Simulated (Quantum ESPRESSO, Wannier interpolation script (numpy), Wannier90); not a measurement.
# Fe3Ge: anomalous Hall and Nernst conductivities from Wannier functions, part 2 of 3

Aim: the intrinsic anomalous Hall and Nernst conductivities of Fe3Ge, and how far they are converged.

Quantum ESPRESSO and Wannier90; PBE, plane waves, spinors with spin–orbit coupling; Wannier interpolation.

So far. Step 2 (Self-consistent run): The run ends ferromagnetic, in the typed pattern.

**7. Check of the interpolation**

Level of this step: PBE plane-wave DFT on spinors with spin-orbit coupling, PseudoDojo norm-conserving fully relativistic potentials; Wannier interpolation (Wannier90).

Before any sum the model is held against the path.

The input, w.win:

```
(the same file with)
geninterp = true
```

Command:

```bash
OMP_NUM_THREADS=1 postw90.x w > geninterp.out
```

What it wrote:

```text
[excerpt: banners, tables of k-points and intermediate centres left out]
                                    SYSTEM
                                    ------
                              Lattice Vectors (Ang)
                    a_1     0.000000   2.875585   2.875585
                    a_2     2.875585   0.000000   2.875585
                    a_3     2.875585   2.875585   0.000000
                   Unit Cell Volume:      47.55638  (Ang^3)
                        Reciprocal-Space Vectors (Ang^-1)
                    b_1    -1.092505   1.092505   1.092505
                    b_2     1.092505  -1.092505   1.092505
                    b_3     1.092505   1.092505  -1.092505
 *----------------------------------------------------------------------------*
 |   Site       Fractional Coordinate          Cartesian Coordinate (Ang)     |
 +----------------------------------------------------------------------------+
 | fe   1   0.50000   0.50000   0.50000   |    2.87559   2.87559   2.87559    |
 | fe   2   0.25000   0.25000   0.25000   |    1.43779   1.43779   1.43779    |
 | fe   3   0.75000   0.75000   0.75000   |    4.31338   4.31338   4.31338    |
 | ge   1   0.00000   0.00000   0.00000   |    0.00000   0.00000   0.00000    |
 *----------------------------------------------------------------------------*
 *-------------------------------- POSTW90 -----------------------------------*
 |  Number of Wannier Functions               :                62             |
 |  Number of electrons per state             :                 1             |
 |  Scissor shift applied to conduction bands :             0.000             |
 |  Number of valence bands                   :       not defined             |
 |  Fermi energy (eV)                         :             0.000             |
[... cut ...]
 |  Global interpolation k-points defined     :                 F             |
 *----------------------------------------------------------------------------*
 *----------------------------------------------------------------------------*
 *------------------------Generic Band Interpolation--------------------------*
 |  Compute Properties at given k-points      :                 T             |
 |  Calculate band gradients                  :                 F             |
 |  Write data into a single file             :                 T             |
 *----------------------------------------------------------------------------*
 *---------------------------------- K-MESH ----------------------------------*
 +----------------------------------------------------------------------------+
 |                    Distance to Nearest-Neighbour Shells                    |
 |                    ------------------------------------                    |
 |          Shell             Distance (Ang^-1)          Multiplicity         |
 |          -----             -----------------          ------------         |
 +----------------------------------------------------------------------------+
 | The b-vectors are chosen automatically                                     |
 | The following shells are used:                       1                     |
 +----------------------------------------------------------------------------+
 |                        Shell   # Nearest-Neighbours                        |
 |                        -----   --------------------                        |
 |                          1               8                                 |
 +----------------------------------------------------------------------------+
 | Completeness relation is fully satisfied [Eq. (B1), PRB 56, 12847 (1997)]  |
 +----------------------------------------------------------------------------+
 |                  b_k Vectors (Ang^-1) and Weights (Ang^2)                  |
 |                  ----------------------------------------                  |
 |            No.         b_k(x)      b_k(y)      b_k(z)        w_b           |
 |            ---        --------------------------------     --------        |
 +----------------------------------------------------------------------------+
 |                           b_k Directions (Ang^-1)                          |
 |                           -----------------------                          |
 |            No.           x           y           z                         |
 |            ---        --------------------------------                     |
 +----------------------------------------------------------------------------+
 Reading restart information from file w.chk :
 written on   at 21:53:11 ... done
 *---------------------------------------------------------------------------*
 |                      Generic Band Interpolation routines                  |
 *---------------------------------------------------------------------------*
 |                                All done.                                  |
 *---------------------------------------------------------------------------*
 *===========================================================================*
 *===========================================================================*
 All done: postw90 exiting
```

Wannier model against the run's bands. The electronic bands at the labelled points (eV, zero at the Fermi level; # counts the bands kept):

```csv
point,#24,#25,#26,#27,#28,#29,#30,#31
Γ,0.73,0.76,0.78,1.54,1.54,1.60,1.61,2.08
halfway,-0.08,-0.08,0.43,0.95,1.11,1.39,1.51,1.54
X,-0.66,-0.65,-0.35,-0.33,-0.23,0.27,0.62,1.00
halfway,-0.60,-0.54,-0.47,-0.40,-0.24,0.44,0.49,0.98
U,-0.65,-0.57,-0.47,-0.19,0.00,0.09,0.88,0.91
halfway,-0.61,-0.61,-0.48,-0.09,0.03,0.07,0.94,0.98
K,-0.65,-0.58,-0.47,-0.19,0.00,0.09,0.87,0.92
halfway,-0.32,0.11,0.20,1.05,1.25,1.31,1.39,1.51
Γ,0.73,0.76,0.78,1.54,1.54,1.60,1.61,2.08
halfway,0.00,0.24,0.25,1.04,1.41,1.42,1.51,1.51
L,-0.68,-0.54,-0.26,-0.23,1.10,1.12,1.28,1.45
```

The same for DFT:

```csv
point,#24,#25,#26,#27,#28,#29,#30,#31
Γ,0.73,0.76,0.78,1.54,1.54,1.60,1.61,2.08
X,-0.66,-0.65,-0.35,-0.33,-0.23,0.27,0.62,1.00
U,-0.64,-0.59,-0.48,-0.19,0.05,0.10,0.89,0.91
K,-0.64,-0.59,-0.47,-0.18,0.05,0.10,0.88,0.93
Γ,0.73,0.76,0.78,1.54,1.54,1.60,1.61,2.08
L,-0.68,-0.54,-0.26,-0.23,1.10,1.12,1.28,1.45
```

Numbers from this step:

| Item | Value |
| --- | --- |
| miss along the path near the Fermi energy, r.m.s. | 0.0083 eV |
| miss along the path near the Fermi energy, largest | 0.07 eV |

**8. Hall conductivity by postw90**

postw90 sums the same curvature point by point at zero temperature, here on a coarse mesh as a check of size and sign.

The input, w.win:

```
(the same file with)
berry = true
berry_task = ahc
berry_kmesh = 12 12 12
fermi_energy_min = 17.7242
fermi_energy_max = 19.7242
fermi_energy_step = 0.1
```

Command:

```bash
OMP_NUM_THREADS=1 mpirun -n 4 postw90.x w > ahc.out
```

What it wrote:

```text
[excerpt: banners, tables of k-points and intermediate centres left out]
                                    SYSTEM
                                    ------
                              Lattice Vectors (Ang)
                    a_1     0.000000   2.875585   2.875585
                    a_2     2.875585   0.000000   2.875585
                    a_3     2.875585   2.875585   0.000000
                   Unit Cell Volume:      47.55638  (Ang^3)
                        Reciprocal-Space Vectors (Ang^-1)
                    b_1    -1.092505   1.092505   1.092505
                    b_2     1.092505  -1.092505   1.092505
                    b_3     1.092505   1.092505  -1.092505
 *----------------------------------------------------------------------------*
 |   Site       Fractional Coordinate          Cartesian Coordinate (Ang)     |
 +----------------------------------------------------------------------------+
 | fe   1   0.50000   0.50000   0.50000   |    2.87559   2.87559   2.87559    |
 | fe   2   0.25000   0.25000   0.25000   |    1.43779   1.43779   1.43779    |
 | fe   3   0.75000   0.75000   0.75000   |    4.31338   4.31338   4.31338    |
 | ge   1   0.00000   0.00000   0.00000   |    0.00000   0.00000   0.00000    |
 *----------------------------------------------------------------------------*
 *-------------------------------- POSTW90 -----------------------------------*
 |  Number of Wannier Functions               :                62             |
 |  Number of electrons per state             :                 1             |
 |  Scissor shift applied to conduction bands :             0.000             |
 |  Number of valence bands                   :       not defined             |
 |  Fermi energy     :      21 steps from   17.724 to   19.724 eV             |
[... cut ...]
 ==========     2.6426     8.4965  -399.1704
 Fermi energy (ev):   18.7242
  Points triggering refinement:   32( 1.85%)
 AHC (S/cm)       x          y          z
 ==========   379.4738  -383.3769 -4836.4710
 Fermi energy (ev):   18.8242
  Points triggering refinement:   12( 0.69%)
 AHC (S/cm)       x          y          z
 ==========    21.7848    62.8389   146.2466
 Fermi energy (ev):   18.9242
  Points triggering refinement:    0( 0.00%)
 AHC (S/cm)       x          y          z
 ==========     5.4410   -20.2282  -141.8729
 Fermi energy (ev):   19.0242
  Points triggering refinement:    0( 0.00%)
 AHC (S/cm)       x          y          z
 ==========    -0.4814    -1.3687  -243.4828
 Fermi energy (ev):   19.1242
  Points triggering refinement:    0( 0.00%)
 AHC (S/cm)       x          y          z
 ==========    -2.8221    -2.7125   -89.0336
 Fermi energy (ev):   19.2242
  Points triggering refinement:    5( 0.29%)
 AHC (S/cm)       x          y          z
 ========== -2121.3414  -166.3657  3762.4697
 Fermi energy (ev):   19.3242
  Points triggering refinement:    2( 0.12%)
 AHC (S/cm)       x          y          z
 ==========   -96.1616   -82.7075   -61.7110
 Fermi energy (ev):   19.4242
  Points triggering refinement:    2( 0.12%)
 AHC (S/cm)       x          y          z
 ==========   -95.1855     2.6981    19.2037
 Fermi energy (ev):   19.5242
  Points triggering refinement:    0( 0.00%)
 AHC (S/cm)       x          y          z
 ==========    -0.3753    -0.5779   -52.1009
 Fermi energy (ev):   19.6242
  Points triggering refinement:   11( 0.64%)
 AHC (S/cm)       x          y          z
 ==========    15.6164    24.2916  -537.5484
 Fermi energy (ev):   19.7242
  Points triggering refinement:   52( 3.01%)
 AHC (S/cm)       x          y          z
 ==========    77.2692   -63.6228   -15.5921
 *===========================================================================*
 *===========================================================================*
 All done: postw90 exiting
```

T = 0 K, mesh [12, 12, 12]. Anomalous Hall conductivity against shift of the Fermi energy, zero at the Fermi energy typed for the model:

```csv
shift of the Fermi energy (eV),yz (S/cm),zx (S/cm),xy (S/cm)
-1.000,28.5,53,6.2
-0.900,18.4,-4.9,-162
-0.800,58.3,-18.2,-174
-0.700,-542,221,-6336
-0.600,593,325,1500
-0.500,16.7,1.2,-462
-0.400,27.1,20.6,-1276
-0.300,4.7,-7.7,-1096
-0.200,9.7,6.8,-526
-0.100,2.6,8.5,-399
0.000,380,-383,-4836
0.100,21.8,62.8,146
0.200,5.4,-20.2,-142
0.300,-0.5,-1.4,-244
0.400,-2.8,-2.7,-89
0.500,-2121,-166,3762
0.600,-96.2,-82.7,-61.7
0.700,-95.2,2.7,19.2
0.800,-0.4,-0.6,-52.1
0.900,15.6,24.3,-538
1.000,77.3,-63.6,-15.6
```

The scan is centred on the Fermi energy typed for the model. At zero temperature and on this coarse mesh it is a rough check: at zero shift it gives (380, -383, -4836) S/cm, and the dense sum at 300 K, made further on, gives (0, 0, -393). The two lie far apart, so the check confirms nothing.

[end of part 2 of 3]

[Logs and program files are shortened in this print: banners, set-up blocks, solver, clock and traceback lines can be left out without a mark of their own.]

[Logs are printed without paths, hosts, clocks, repeated set-up lines and the standing remarks that a program may print on its own settings, such as how far it seeks lower states.]

[Hosts, paths, dates, database ids (printed as entryN), source tags and the programs' standing remarks are cut or masked in the printed files.]

[Where a cell is said to come from a database of computed structures, the database is the Materials Project.]

[Lattice constants of own cells that a recipe calls measured were typed without a cited source.]

[This study's Quantum ESPRESSO runs used version 7.5.]
